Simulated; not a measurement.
# The hydrogen interstitial H_i (antibonding, by P) in BP (F-43m) at charge 0, part 2 of 2

Aim: the structure, spin and electronic states of H_i (antibonding, by P) in BP (F-43m) with charge 0. The model is a cell of 54 host atoms with 1 H put in.

Plane-wave PAW DFT, r2SCAN; relaxation and single points of a defect supercell.

So far: Starting point; Geometry, r2SCAN.

## Step 3: Levels and charges at this geometry

Level of this step: plane-wave PAW DFT, r2SCAN; single point of a neutral defect supercell on the structure relaxed with r2SCAN; PAW set soft_1.

This run also reports how far each state near the gap is spread, and the spin density at the nuclei.

The input, q0_M1.point/input.yaml:

```yaml
crystal:
  checkpoint: "../q0_M1.relax.run"
  host: checkpoint
basis:
  ecutwfc: 500
  xc_grid: 2
hamiltonian:
  xc: r2scan
  pseudopotentials: { kind: paw, paw: { folder: soft_1 } }
kpoints:
  mp_grid: { grid: [2, 2, 2], shift: [0.5, 0.5, 0.5] }
magnetization:
  spin_polarized: true
  initial_magnetization: 1
  spin_locking: { lock_magnetization: hard }
scf:
  occupations: { method: fixed }
  max_iter: 80
output:
  forces: true
  eigenvalues: true
  charged_corrections:
    epsilon: 9.31
    static_epsilon: 9.42
    defect_position: [0.189277, 0.522611, 0.522611]
  eigenstates: { localisation: true }
  populations: true
  efg: {}
checkpoint:
  read: "../q0_M1.relax.run"
  write: "../q0_M1.point.run"
  compress: false
  write_wavefunctions: false
  write_every: 100000
```

Run with:

```
$ dft run input.yaml --threads 4 --pin off --max-ram 7536MiB --backend cpu --events-out ev --progress --plain --runs-dir out
```

Numbers of over 12 decimals in the logs are rounded to 6 here.

Output:

```text
[...]
crystal.checkpoint: the structure is that of <dir>, a `relax` run, at its step 5: its result, under r2scan at a charge of 0 e; 55 atoms read, 0 with a starting moment; crystal.structure_sha256 for this input is
[...]
Crystal: 55 atoms, lattice volume = 575.102 Å³
Basis set: ecut = 500 eV, 14553 PW (Γ), exchange–correlation on 144×144×144 points (8 copies of the dense FFT grid, shifted against one another)
Bands: 164, of which v1, the nominal top of the filled ones, is band 109 counted from 1 (108 counted from 0)
Symmetry: 1 space group operations
[...]
k-points: 4 of 8 (time reversal used)
[...]
Stability of the state it starts from, as read at its close in the collinear treatment: not read, because the mixer in use, unlike msr1, does not test its closes by its own steps (another_mixer); its run was given moments
Starting moments: Σ|m| = 1 μB on 55 of 55 sites; this step starts from the density that it was given
[...]
SCF iter   1: F=—  HF=-24760.401600 eV  |F-HF|=—  |Δ(HF+E_count)|=         —  Δρ=7.65e-7 (↑7.17e-7 ↓7.65e-7)  dr2=7.19e-9  dr2_τ=5.97e-11  dr2_m=2.65e-11  M=1.000 μB ∫|m|=1.161 μB  β_m=1.20  ethr=1.05e-11  ⟨swp⟩=3.5  Hψ=3082  notcnv=0
[...]
SCF iter   2: F=-24760.401600 eV  HF=-24760.401600 eV  |F-HF|=4.08e-9  |Δ(HF+E_count)|=   3.89e-9  Δρ=5.66e-7 (↑5.51e-7 ↓5.66e-7)  dr2=3.99e-9  dr2_τ=3.33e-11  dr2_m=3.11e-12  M=1.000 μB ∫|m|=1.161 μB  ethr=3.31e-12  ⟨swp⟩=2.0  Hψ=2210  notcnv=0
SCF 1 converged in 2 iterations: F = -24760.401600 eV  dr2 = 3.99e-9
[...]
this state was not tested for a lower state beside it, because the mixer in use, unlike msr1, does not test its closes by its own steps (another_mixer; see scf.mixing.algorithm and scf.lower_state_search)
SCF converged after 2 iterations
Magnetization: 1.0000 μB (109.0000 up, 108.0000 down)
Absolute magnetization: 1.1640 μB (∫|ρ↑−ρ↓|, with the PAW one-centre terms)
[...]
Per-site moments (μB) at R_I (Å): [(0.00142449, 0.785164), (0.00172763, 0.783852), (0.00303535, 0.785927), [... 52 left out ...]
Free energy (F): -24760.401600 eV
[...]
Internal energy: -24760.401600 eV  (E = F + TS)
E sigma→0 (E₀):  -24760.401600 eV
Fermi energy:    10.307103 (↑ 10.282293, ↓ 10.307103) eV
[...]
--- Forces (eV/Å), atoms counted from 1 ---
  atom   1  B      0.00038323    -0.00200955    -0.00224272
  atom   2  P      0.00039373     0.00158481     0.00134059
  [... 1 atom left out ...]
  atom   4  P     -0.01215450     0.01103402    -0.00989721
  [... 3 atoms left out ...]
  atom   8  P     -0.01239680    -0.00959021     0.01179665
  [... 1 atom left out ...]
  atom  10  P     -0.01052350    -0.00593722    -0.00510442
  atom  11  B      0.00378245     0.00171129     0.00256841
  [... 3 atoms left out ...]
  atom  15  B      0.00381264     0.00371821     0.00069712
  [... 1 atom left out ...]
  atom  17  B      0.01087444     0.00218211     0.00170460
  [... 11 atoms left out ...]
  atom  29  B      0.00546350     0.00352769     0.00038724
  [... 3 atoms left out ...]
  atom  33  B      0.00556611     0.00050340     0.00232562
  [... 12 atoms left out ...]
  atom  46  P      0.00687167    -0.00984215    -0.00928531
  [... 8 atoms left out ...]
  atom  55  H     -0.00068484     0.00201537     0.00255283
  max |Σ_I F_I| component: 3.60e-4 eV/Å
--- PAW observables at the nuclei: V_zz in 10²¹ V/m², potentials from the cell's mean, atoms counted from 1 ---
  [... 6 lines on atoms farther from the defect left out ...]
  atom   4  P  V_zz =    +0.509224   η = 0.4696   by run symmetry: allowed
            electrostatic potential = -1496.623109 V   contact ρ = 16083.823411 e/Å³   contact ρ_s (e/Å³): all electrons +0.457407, valence +0.464245
  [... 6 lines on atoms farther from the defect left out ...]
  atom   8  P  V_zz =    +0.507658   η = 0.4716   by run symmetry: allowed
[...]
atom  10  P  V_zz =    +0.791037   η = 0.0024   by run symmetry: allowed
[...]
atom  11  B  V_zz =    -0.101358   η = 0.3055   by run symmetry: allowed
[...]
atom  15  B  V_zz =    -0.101235   η = 0.3011   by run symmetry: allowed
[...]
atom  17  B  V_zz =    -0.140352   η = 0.3955   by run symmetry: allowed
[...]
atom  29  B  V_zz =    -0.139667   η = 0.4013   by run symmetry: allowed
[...]
atom  33  B  V_zz =    -0.139512   η = 0.4021   by run symmetry: allowed
[...]
atom  46  P  V_zz =    +0.514788   η = 0.4639   by run symmetry: allowed
[...]
atom  55  H  V_zz =    +0.006443   η = 0.7963   by run symmetry: allowed
[...]
--- Band table (eV; the first three rows and the last of 8) ---
[...]
[... further k-points left out ...]
--- Löwdin populations: 55 sites ---
  site symbol       q [e]    m [muB]
     0      B      3.7119     0.0035
     1      P      4.2161     0.0020
  [... 1 atom left out ...]
     3      P      4.2309    -0.0123
  [... 3 atoms left out ...]
     7      P      4.2309    -0.0122
  [... 1 atom left out ...]
     9      P      4.2305    -0.0142
    10      B      3.7037     0.0315
  [... 3 atoms left out ...]
    14      B      3.7037     0.0314
  [... 1 atom left out ...]
    16      B      3.7035     0.0338
  [... 11 atoms left out ...]
    28      B      3.7037     0.0334
  [... 3 atoms left out ...]
    32      B      3.7037     0.0334
  [... 12 atoms left out ...]
    45      P      4.2309    -0.0123
  [... 8 atoms left out ...]
    54      H      0.9595     0.4917
  spilling = 0.008865 (of n_electrons = 217.000000)
```

It took 51 s on 4 threads of Arm Neoverse V1, shared host; peak memory 2.8 GiB.

From eigenstates.tsv, first k-point; energies on the run's zero. The participation number counts the atoms that a state is spread over, of 55; bands count from 0.

| spin | band | energy (eV) | occupation | participation | largest share on | share |
| --- | --- | --- | --- | --- | --- | --- |
| down | 102 | 8.906 | 1.00 | 46.9 | B5 | 0.03 |
| down | 103 | 9.281 | 1.00 | 54.1 | B53 | 0.02 |
| down | 104 | 9.282 | 1.00 | 54.1 | B31 | 0.02 |
| down | 105 | 9.491 | 1.00 | 54.0 | B35 | 0.02 |
| down | 106 | 10.306 | 1.00 | 53.5 | B53 | 0.02 |
| down | 107 | 10.307 | 1.00 | 53.5 | B31 | 0.02 |
| down | 108 | 10.748 | 0.00 | 10.2 | H55 | 0.28 |
| down | 109 | 12.271 | 0.00 | 54.0 | P38 | 0.02 |
| down | 110 | 12.271 | 0.00 | 54.0 | P38 | 0.02 |
| down | 111 | 12.449 | 0.00 | 50.6 | P38 | 0.03 |
| down | 112 | 12.682 | 0.00 | 51.8 | P22 | 0.03 |
| up | 103 | 9.260 | 1.00 | 54.1 | B53 | 0.02 |
| up | 104 | 9.261 | 1.00 | 54.1 | B23 | 0.02 |
| up | 105 | 9.416 | 1.00 | 35.5 | H55 | 0.09 |
| up | 106 | 9.571 | 1.00 | 20.4 | H55 | 0.18 |
| up | 107 | 10.281 | 1.00 | 53.4 | B37 | 0.02 |
| up | 108 | 10.282 | 1.00 | 53.4 | B37 | 0.02 |
| up | 109 | 12.255 | 0.00 | 54.0 | P38 | 0.02 |
| up | 110 | 12.255 | 0.00 | 54.0 | P38 | 0.02 |
| up | 111 | 12.411 | 0.00 | 50.9 | P38 | 0.03 |
| up | 112 | 12.664 | 0.00 | 51.9 | P8 | 0.03 |
| up | 113 | 12.664 | 0.00 | 51.9 | P46 | 0.03 |

Under r2SCAN at the first k-point of a 2×2×2 shifted mesh, the highest filled state is spin down, spread over 53 of 55 atoms, and the lowest empty one, 0.44 eV above it, is spin down, spread over 10 of 55 atoms.

Valence electrons by atom (Löwdin), nearest atoms first, with the excess over far atoms of the same element, which can also hold differences between inequivalent host sites (the log counts sites from 0):

| atom | distance from the centre (Å) | electrons | excess |
| --- | --- | --- | --- |
| H55 | 0.51 | 0.960 | - |
| P10 | 1.40 | 4.230 | 0.013 |
| B17 | 1.96 | 3.704 | -0.008 |
| B29 | 1.97 | 3.704 | -0.008 |
| B33 | 1.97 | 3.704 | -0.008 |
| P46 | 2.13 | 4.231 | 0.013 |
| P4 | 2.14 | 4.231 | 0.013 |
| P8 | 2.14 | 4.231 | 0.013 |

The largest moments in the atoms' spheres: H55 0.37, B35 0.03, B53 0.03, B23 0.03, B31 0.03, B17 0.02 μB.

Contact couplings A = (2/3) μ0 ge μB gN μN ρs / (2S h), for each element's most abundant magnetic isotope:

| atom | isotope | distance from the centre (Å) | contact spin density (e/Å³) | A (MHz) |
| --- | --- | --- | --- | --- |
| H55 | 1H | 0.51 | 1.47 | 976.1 |
| P46 | 31P | 2.13 | 0.463 | 124.2 |
| P4 | 31P | 2.14 | 0.457 | 122.8 |
| P8 | 31P | 2.14 | 0.456 | 122.5 |
| P10 | 31P | 1.40 | 0.363 | 97.4 |
| B53 | 11B | 4.01 | 0.184 | 39.1 |
| B23 | 11B | 4.02 | 0.182 | 38.8 |
| B31 | 11B | 4.02 | 0.182 | 38.7 |
| B35 | 11B | 3.31 | 0.170 | 36.2 |
| B17 | 11B | 1.96 | 0.145 | 30.8 |

From the caveats of place-levels on the r2SCAN run of this state at a 2×2×2 shifted mesh, each cut to its opening words:

- charge 0 (1 μB): flagged: stability check not made

## Step 4: Outcome

```yaml
charge: 0
total_moment: 1.00 μB, locked in the input
energy_gained_in_the_first_finished_relaxation_of_this_state_as_set_up: 2.13 eV, from the start as set up
largest_displacement_from_the_places_given_at_the_start: 0.50 Å
neighbours_of_h55: P 1.91, P 1.91, P 1.91, P 1.91, B 2.21, B 2.22, B 2.22, B 2.22, B 2.22, B 2.22 Å
highest_filled_state_at_the_first_k_point: spin down, spread over 53 of 55 atoms
lowest_empty_state_at_the_first_k_point: 0.44 eV above it, spin down, spread over 10 of 55 atoms
largest_moment_in_an_atom_s_sphere: 0.37 μB on H55
largest_contact_hyperfine_coupling: 976 MHz (1H, H55)
```

At charge 0 the cell relaxes by 2.13 eV from its start (a figure that depends in part on that start) in its first finished relaxation; after the last one (r2SCAN) atoms stand up to 0.50 Å from the places given at the start; at the first k-point the highest filled state is spread over 53 of 55 atoms and the lowest empty one lies 0.44 eV above it. place-levels (r2SCAN) holds charge 0 at 1 μB, and puts (+1/0) at 0.63 eV (no change of the lowest state) and (0/−1) at 0.56 eV (no change of the lowest state) above the valence top, with a gap of 1.27 eV. The energy fell by 2.133 eV from the randomly displaced start; against the sites as typed, H55 ends farthest off, by 0.50 Å, once the mean shift is taken out. Keep in mind: r2SCAN makes the gap too small and tends to spread out bound carriers.

[Logs are printed without paths, hosts, clocks, repeated set-up lines and the standing remarks that a program may print on its own settings, such as how far it seeks lower states.]

[Hosts, paths, dates, database ids (printed as entryN), source tags and the programs' standing remarks are cut or masked in the printed files.]

[A defect's name tells the site on which it was built; relaxed atoms can leave that site.]

[For some hosts the program warned that the k-mesh of the response run may be too coarse for force constants and the static dielectric constant; such warnings are not shown here.]
